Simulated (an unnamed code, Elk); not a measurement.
# Energy-loss spectra of CaP2 (model structure) at finite momentum

What would EELS show for CaP2 (model structure) at finite q? The structure is a model built here, which may or may not match a known phase. It was built so: All N replaced by P and Sr replaced by Ca in the I4/mmm structure of SrN2. The cell is first relaxed with the unnamed code.

Calculated with Elk 11.2.3 (patched build); DFT, PBE, all-electron APW+lo, Dirac cores, scalar-relativistic bands, RPA, finite momentum transfer.

### 1. Starting point

It takes space group I4/mmm (No. 139, tetragonal). Conventional cell: a = 4.351 Å, b = 4.351 Å, c = 7.172 Å, α = 90.00°, β = 90.00°, γ = 90.00°. Nearest to Ca lie 10 P at 2.89 to 3.16 Å. P has 1 P at 1.40 Å and 5 Ca at 2.89 to 3.16 Å nearest. All N replaced by P and Sr replaced by Ca in the I4/mmm structure of SrN2. Farther neighbours are not listed.

Structure file:

```cif
data_structure
_symmetry_space_group_name_H-M 'I4/mmm'
_symmetry_Int_Tables_number 139
_cell_length_a 4.3514
_cell_length_b 4.3514
_cell_length_c 7.1719
_cell_angle_alpha 90.000
_cell_angle_beta 90.000
_cell_angle_gamma 90.000
_cell_volume 135.80
loop_
_atom_site_label
_atom_site_type_symbol
_atom_site_symmetry_multiplicity
_atom_site_Wyckoff_symbol
_atom_site_fract_x
_atom_site_fract_y
_atom_site_fract_z
_atom_site_occupancy
Ca1 Ca 2 a 0.00000 0.00000 0.00000 1
P1 P 4 e 0.50000 0.50000 0.09760 1
```

### 2. Relaxation

The structure was built or cut out here, so it is relaxed before any spectrum is computed.

This step: DFT, PBE, plane-wave PAW, default files, scalar-relativistic, relaxation (unnamed code).

The input, input.yaml:

```yaml
crystal:
  lattice:
    - [-2.17572393, 2.17572393, 3.58592911]
    - [2.17572393, -2.17572393, 3.58592911]
    - [2.17572393, 2.17572393, -3.58592911]
  atoms:
    - { symbol: Ca, position: [0.0, 0.0, 0.0] }
    - { symbol: P, position: [0.5976, 0.5976, 0.0] }
    - { symbol: P, position: [0.4024, 0.4024, 0.0] }
kpoints:
  mp_grid: { grid: [7, 7, 7] }
scf:
  occupations: { method: fermi_dirac, width: 0.05 }
hamiltonian:
  xc: pbe
output:
  forces: true
  stress: true
  write_density: true
  write_potential: true
  elf: true
  volumetric_format: npy
relax:
  f_tol: 0.02
  max_steps: 50
  cell: {}
```

Run with:

```console
$ dft run input.yaml --threads 2 --pin off --max-ram 5120MiB --backend cpu --events-out ev --progress --plain --runs-dir out
```

Numbers of over 12 decimals in the logs are rounded to 6 here.

What it wrote:

```text
Engine: dft, aarch64-unknown-linux-gnu
Pseudopotentials: kind: paw
Pseudopotential: Ca, paw, valence charge 10, recommended cutoff 420 eV (normal), Ca.paw
Pseudopotential: P, paw, valence charge 5, recommended cutoff 420 eV (normal), P.paw
Functional definition: PBE
  parameter kappa = 0.804
  parameter beta = 0.066725
  exchange = pbe_x(kappa = kappa, mu = beta*pi^2/3)
[...]
F+E_penalty+E_count = -3329.83271313 eV   max|allowed force component| = 5.531e-4 eV/Å   (the final SCF, on the basis selected at the relaxed cell)
  cell:  # Å, volume = 65.8636 Å³
    - [-2.034362, 2.034362, 3.978586]
    - [2.034362, -2.034362, 3.978586]
    - [2.034362, 2.034362, -3.978586]
  atoms:
    - { symbol: Ca, position: [2.842080841180867e-18, 2.8420808411808862e-18, 0] }
    - { symbol: P, position: [0.630732, 0.630732, 0] }
    - { symbol: P, position: [0.369268, 0.369268, 0] }
[key lines of the parts left out:]
SCF converged after 5 iterations
Free energy (F): -3329.832713 eV
Fermi energy:    7.593651 eV
P = ⅓ Tr σ = 0.0043 GPa (0.043 kbar)
```

Run time: 15 s. Hardware: 2 threads of Arm Neoverse V2, shared host; peak memory 0.35 GiB; 28 s of CPU time.

Relaxation path:

| step | energy less that of the first step (eV) | largest force component (eV/Å) | pressure (GPa) | volume (Å³) |
| --- | --- | --- | --- | --- |
| 1 | 0.0000 | 63.5435 | 66.22 | 67.90 |
| 2 | -11.8390 | 8.4388 | 13.46 | 65.56 |
| 3 | -12.4706 | 4.9271 | 8.28 | 64.85 |
| 4 | -12.8687 | 1.5211 | 3.55 | 64.14 |
| 5 | -12.9187 | 0.1569 | 0.42 | 66.05 |
| 6 | -12.9313 | 0.0125 | 0.46 | 65.41 |
| 7 | -12.9371 | 0.0387 | -0.17 | 66.23 |
| 8 | -12.9381 | 0.0075 | 0.00 | 65.83 |
| 9 | -12.9382 | 0.0004 | 0.00 | 65.82 |
| 10* | -12.9400 | 0.0018 | 0.04 | 65.82 |
| 11 | -12.9401 | 0.0006 | 0.00 | 65.86 |
| 12* | -12.9401 | 0.0006 | 0.00 | 65.86 |

Relaxation steps marked * repeat the geometry before them on a plane-wave basis chosen anew for their cell, so energy and pressure can jump there.

Forces are held to the 16 operations that the run works with; a distortion that breaks them can't arise in this run.

| conventional cell, symmetrised | before | after | change |
| --- | --- | --- | --- |
| a (Å) | 4.351 | 4.069 | -6.5 % |
| b (Å) | 4.351 | 4.069 | -6.5 % |
| c (Å) | 7.172 | 7.957 | +10.9 % |
| volume (Å³/atom) | 22.63 | 21.95 | -3.0 % |

The atoms that moved most (Å, as changes of fractional coordinates times the final cell):

```csv
atom,dx,dy,dz,length
P2,0.000,0.000,0.264,0.264
P3,0.000,0.000,-0.264,0.264
```

The relaxed structure:

```xyz
3
Lattice="-2.0344 2.0344 3.9786 2.0344 -2.0344 3.9786 2.0344 2.0344 -3.9786" Properties=species:S:1:pos:R:3 pbc="T T T"
Ca    0.0000    0.0000    0.0000
P     0.0000    0.0000    5.0188
P     0.0000    0.0000    2.9383
```

The relaxation ends with a largest force component of 5.5e-4 eV/Å and a pressure of 0.00 GPa.

### 3. Ground state

First the ground state: is it a metal or has it a gap?

This step: DFT, PBE, all-electron APW+lo, Dirac cores, scalar-relativistic bands, ground state (Elk 11.2.3 (patched build)).

The input, elk.in:

```
tasks
  0
  120

xctype
  20

nempty
  14

lorbcnd
  .true.

rgkmax
  7.0

swidth
  0.0018375

maxscl
  100

epsengy
  1e-05

sppath
  './'

avec
  -3.8443872137 3.8443872137 7.5184386928
  3.8443872137 -3.8443872137 7.5184386928
  3.8443872137 3.8443872137 -7.5184386928

atoms
  2
  'Ca.in'
  1
  0.0000000000 0.0000000000 0.0000000000   0.000 0.000 0.000
  'P.in'
  2
  0.6307322443 0.6307322443 1.0000000000   0.000 0.000 0.000
  0.3692677557 0.3692677557 1.0000000000   0.000 0.000 0.000

ngridk
  7 7 7

vkloff
  0.0500 0.1500 0.2500
```

Run with:

```console
$ OMP_NUM_THREADS=2 elk
```

What it wrote:

```text
┌─────────────────────────┐
│ Elk code version 11.2.3 │
└─────────────────────────┘

All units are atomic (Hartree, Bohr, etc.)

┌─────────────────────────────────────────────────┐
│ Ground-state run starting from atomic densities │
└─────────────────────────────────────────────────┘

Lattice vectors :
  -3.844387214       3.844387214       7.518438693
   3.844387214      -3.844387214       7.518438693
   3.844387214       3.844387214      -7.518438693

Reciprocal lattice vectors :
  0.1901818248E-16  0.8171894450      0.4178517352
[...]
muffin-tins (core leakage)
  species : 1 (Ca)
[...]
species : 2 (P)
   atom 1                    :    12.56255815     (  0.1418564521E-02)
   atom 2                    :    12.56255815     (  0.1418564521E-02)
 total in muffin-tins        :    43.31694667
 total calculated charge     :    49.99716731
 total charge                :    50.00000000
 error                       :   0.2832692437E-02

┌──────────────────────────────┐
│ Self-consistent loop stopped │
└──────────────────────────────┘

Warning : core states of species 2 leak from the muffin-tin :   0.1418564521E-02

Wrote STATE.OUT
[key lines of the parts left out:]
total energy                :     -1364.6553219105
```

This step gave:

```
total energy           : -1365 Ha
Fermi energy           : 5.975 eV
DOS at the Fermi level : 1.909 states/eV/cell
```

There are states at the Fermi level within the smearing, so the occupations stay smeared.

### 4. Loss at finite momentum

At finite momentum transfer the loss function −Im 1/ε shows plasmons and single-particle transitions.

This step: DFT, PBE, all-electron APW+lo, Dirac cores, scalar-relativistic bands, RPA, finite momentum transfer (Elk 11.2.3 (patched build)).

elk.in: that of step 3 with these lines changed.

```diff
@@ -1,4 +1,12 @@
 tasks
-  0
-  120
+  320
+
+fxctype
+  1
+
+gmaxrf
+  2
+
+vecql
+  0.5714285714 0.0000000000 0.0000000000
 
@@ -17,9 +25,7 @@
 swidth
-  0.0018375
+  0.0110248
 
-maxscl
-  100
-
-epsengy
-  1e-05
+wplot
+  400 100 0
+  0.0 1.10248
```

Run with:

```console
$ OMP_NUM_THREADS=2 elk
```

What it wrote:

```text
┌─────────────────────────────────┐
│ Elk code version 11.2.3 started │
└─────────────────────────────────┘

Info(readinput): the functional depends on the density's gradient
 muffin-tin radial points multiplied by    2.00000
 (not where nrmtscf is given)

┌────────────────────┐
│ Current task : 320 │
└────────────────────┘
Info(checkmt): changed muffin-tin radius of species 2 (P) from   2.2000 to   1.9408

Info(tddftlr):
 Dielectric tensor written to EPSILON_TDDFT.OUT
 Inverse written to EPSINV_TDDFT.OUT
 q-vector (lattice coordinates) :
  0.5714285714       0.000000000       0.000000000
 q-vector length :   0.5244701619

┌──────────────────┐
│ Elk code stopped │
└──────────────────┘
```

Read-outs, printed or worked out from the files:

| Item | Value |
| --- | --- |
| centre of weight of the strongest loss peak in the window | 20.15 eV |

|q| = 0.99 Å⁻¹. The momentum lies along (0.00, 0.89, 0.46); sum at mesh points, not converged in k. The loss function −Im 1/ε(q,E), q = 0.99 Å⁻¹ by energy loss; read off at these points:

energy loss (eV), loss function −Im 1/ε(q,E), q = 0.99 Å⁻¹ and a bar:
```
      1.0       0.04 
      2.0       0.08 #
      3.0       0.11 ##
      4.0       0.11 ##
      5.0       0.11 ##
      6.0       0.13 ##
      7.0       0.15 ##
      8.0       0.21 ####
      9.0       0.25 #####
     10.0       0.27 #####
     11.0       0.33 ######
     12.0       0.37 #######
     13.0       0.43 ########
     14.0       0.53 ##########
     15.0       0.60 ############
     16.0       0.66 #############
     17.0       0.83 #################
     18.0       1.13 #######################
     19.0       1.42 #############################
     19.6       1.46 ##############################
     20.0       1.45 ##############################
     21.0       1.20 #########################
     22.0       1.11 ######################
     23.0       0.98 ####################
     24.0       0.80 ################
     25.0       0.60 ############
     26.0       0.50 ##########
     27.0       0.44 ########
     28.0       0.39 ########
     29.0       0.34 ######
```

The loss function −Im 1/ε(q,E), q = 0.99 Å⁻¹ has its highest peak at 19.6 eV.

### 5. Outcome

```json
{"centre of weight of the strongest loss peak in the window (loss at finite momentum, q = 0.99 per Å)": "20.1 eV"}
```

At q = 0.99 Å⁻¹ the loss function has distinct maxima near 19.7 eV. Heights and fine structure depend on the k-mesh and the broadening typed. The window ends at 30 eV, and stronger loss can lie above it. Besides steps told in other documents, this task had 2 runs with a known fault of program or setting; those not told in a step above aren't shown.

[Machine, clock and banner lines and Python warnings are left out of the logs.]

[Logs are printed without paths, hosts, clocks, repeated set-up lines and the standing remarks that a program may print on its own settings, such as how far it seeks lower states.]

[Hosts, paths, dates, database ids (printed as entryN), source tags and the programs' standing remarks are cut or masked in the printed files.]
